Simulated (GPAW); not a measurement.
Entries from a set of simulations; values are calculated unless marked as measured.

```xyz
10
Lattice="-2.810 2.810 4.018 2.810 -2.810 4.018 2.810 2.810 -4.018" Properties=species:S:1:pos:R:3 pbc="T T T" subject="O K ELNES/XANES of Sr2MgReO6 (I4/m) from DFT" method="X-ray absorption from dipole matrix elements to empty bands, plane-wave PAW LDA (and 1 further level or step)" program="GPAW 26.7.0" settings_of_one_run="absorber element O, edge K, core hole XCH, cutoff 500 eV, 4×4×4 k-mesh, smearing width 0.1 eV, charge keyword -1 e, hole distance 5.621 Å, k mesh spectrum 5×5×5, empty bands 84, core width tabulated 0.1559 eV" cost="7 runs, 8.2 min in all on 4 MPI ranks of Arm Neoverse V2, shared host (the runs of this entry)" notes="The primitive cell holds an odd number of electrons, so a spin-paired run has to come out metallic; that is right for a metal, but some such compounds are magnetic or distorted insulators. The holes are only 5.6 Å apart, so the shape is probably not converged with cell size; no larger cell was run here. The mesh is coarse (0.31 Å⁻¹ between points), so small maxima may be mesh ripples. The structure is a computed Materials Project entry and may be a hypothetical form." absorber_and_edge="O K, atom 5 of the ground-state input (counted from 1)" surroundings="1 Re at 1.94 Å and 1 Mg at 2.07 Å (bent, 165°, site symmetry m)" highest_intensity_below_16_ev="4.7 eV above the zero, height 3.14" photon_energy_of_the_zero_with_the_added_terms="525.2 eV (raw 534.0 eV; LDA puts this hole about 4 eV below PBE, itself good to a few eV)"
Re    0.000    0.000    0.000
Sr    0.000    2.810    2.009
Sr    2.810    0.000    2.009
Mg    0.000    0.000    4.018
O     4.081    1.175    0.000
O    -1.271    1.635    4.018
O     1.175    1.539    0.000
O     1.635    1.271    4.018
O     0.000    0.000    6.088
O     0.000    0.000    1.948
```

[Logs are printed without paths, hosts, clocks, repeated set-up lines and the standing remarks that a program may print on its own settings, such as how far it seeks lower states.]

[Hosts, paths, dates, database ids (printed as entryN), source tags and the programs' standing remarks are cut or masked in the printed files.]

[Lists of maxima count a maximum above −3 eV only where it reaches 4 % of the highest in the window and stands out from its surroundings by 2 % of it (1.5 % where it reaches 55 %); shoulders and weaker maxima are passed over, and of the rest the first, up to two pre-edge ones and the few strongest are named.]
